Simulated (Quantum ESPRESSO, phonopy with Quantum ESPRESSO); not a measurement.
## PrP: heat capacity C_V against temperature, fitted and tested on a withheld row

System: PrP, 1 Pr and 1 P in the cell, space group Fm-3m. Cell as run: a = 4.147, b = 4.147, c = 4.147 Å, angles 60.0, 60.0, 60.0°, 2 atoms.

Method: DFT PBEsol, scalar-relativistic, plane waves, PseudoDojo norm-conserving, 4f in core pseudopotentials (Quantum ESPRESSO 7.5). Settings shared by all rows: cutoff 44 Ry, 10×10×10 k-mesh, Marzari-Vanderbilt occupations, smearing width 0.02 Ry, 2×2×2 q-mesh, acoustic sum rule “simple”, DOS mesh 13×13×13. The files freeze the 4f shell of Pr into the core, so its moment is left out. These are harmonic frequencies at zero temperature: anharmonic shifts and linewidths and thermal expansion are left out. Spin-orbit coupling is left out, which can matter for the heavy elements here. The 4f electrons are frozen in the core as for a trivalent ion, in files made for PBE, so their moments and any magnetic order are left out. The relaxation ran at 44 Ry, under the 48 Ry recommended for these files; the stress of so short a basis can leave the cell about one per cent too small.

Harmonic thermodynamic functions per atom, summed over the density of states scaled to three modes an atom; melting is ignored.

Computed values, one withheld:

```
temperature (K)  heat capacity C_V (J/mol-atom/K)
              0                              0.00
             50                              6.22
            100                             15.02
            200                             21.56
            300                             23.33
            400                             24.02
            500                                 ?
            600                             24.52
            700                             24.64
            800                             24.71
            900                             24.76
           1000                             24.79
```

Fit the rows given and predict the heat capacity C_V at temperature = 500 K.

**Law.** At high temperature the harmonic heat capacity approaches 3R as C_V = 3R (1 − Θ²/20T² + b/T⁴), a parabola in 1/T², with Θ the second-moment Debye temperature. Only rows above 0.85 × 3R are used. In symbols, C_V = c0 + c1 w + c2 w², w = 10⁴/T², with heat capacity C_V in J/mol-atom/K.

**Fit.** Least squares on 8 rows gives c0 = 24.9459, c1 = -15.3148 and c2 = 7.0822.

```
temperature (K)         w  computed     fit  computed − fit
            200      0.25     21.56  21.560           0.000
            300   0.11111     23.33  23.332          -0.002
            400    0.0625     24.02  24.016           0.004
            600  0.027778     24.52  24.526          -0.006
            700  0.020408     24.64  24.636           0.004
            800  0.015625     24.71  24.708           0.002
            900  0.012346     24.76  24.758           0.002
           1000      0.01     24.79  24.793          -0.003
```

The intercept, 24.95, stands against 3R = 24.94 J/(mol K). From the linear term, Θ = √(−20 × 10⁴ c1 / c0) = 350 K.

**Prediction.** At temperature = 500 K, w = 0.04, so the law predicts 24.345 J/mol-atom/K. The computed value is 24.34 J/mol-atom/K, within one unit of its last digit of the prediction. The row lies between fitted rows, so this is an interpolation. The miss is of the size of the rounding of the printed values.

Measured cost of this study's runs, whether or not they are used above (PBEsol, PrP, 2 atoms, k-mesh 10×10×10, cutoff 44 Ry), on shared hosts:

| program | run | q-mesh | hardware | wall time |
| --- | --- | --- | --- | --- |
| Quantum ESPRESSO's pw.x | SCF | – | 4 MPI ranks of Arm Neoverse V1 | 6.8 s |
| Quantum ESPRESSO's ph.x | phonons by linear response | 2×2×2 | 4 MPI ranks of Arm Neoverse V1 | 6.3 min |
| Quantum ESPRESSO's matdyn.x | phonon density of states | 2×2×2 | 1 thread of Arm Neoverse V1 | 2 s |

Each time is that of one step. Some steps read the files of earlier runs, which need not all be listed here.

[Host names and launcher messages were left out of these logs when they were recorded.]

[Logs are printed without paths, hosts, clocks, repeated set-up lines and the standing remarks that a program may print on its own settings, such as how far it seeks lower states.]

[Hosts, paths, dates, database ids (printed as entryN), source tags and the programs' standing remarks are cut or masked in the printed files.]
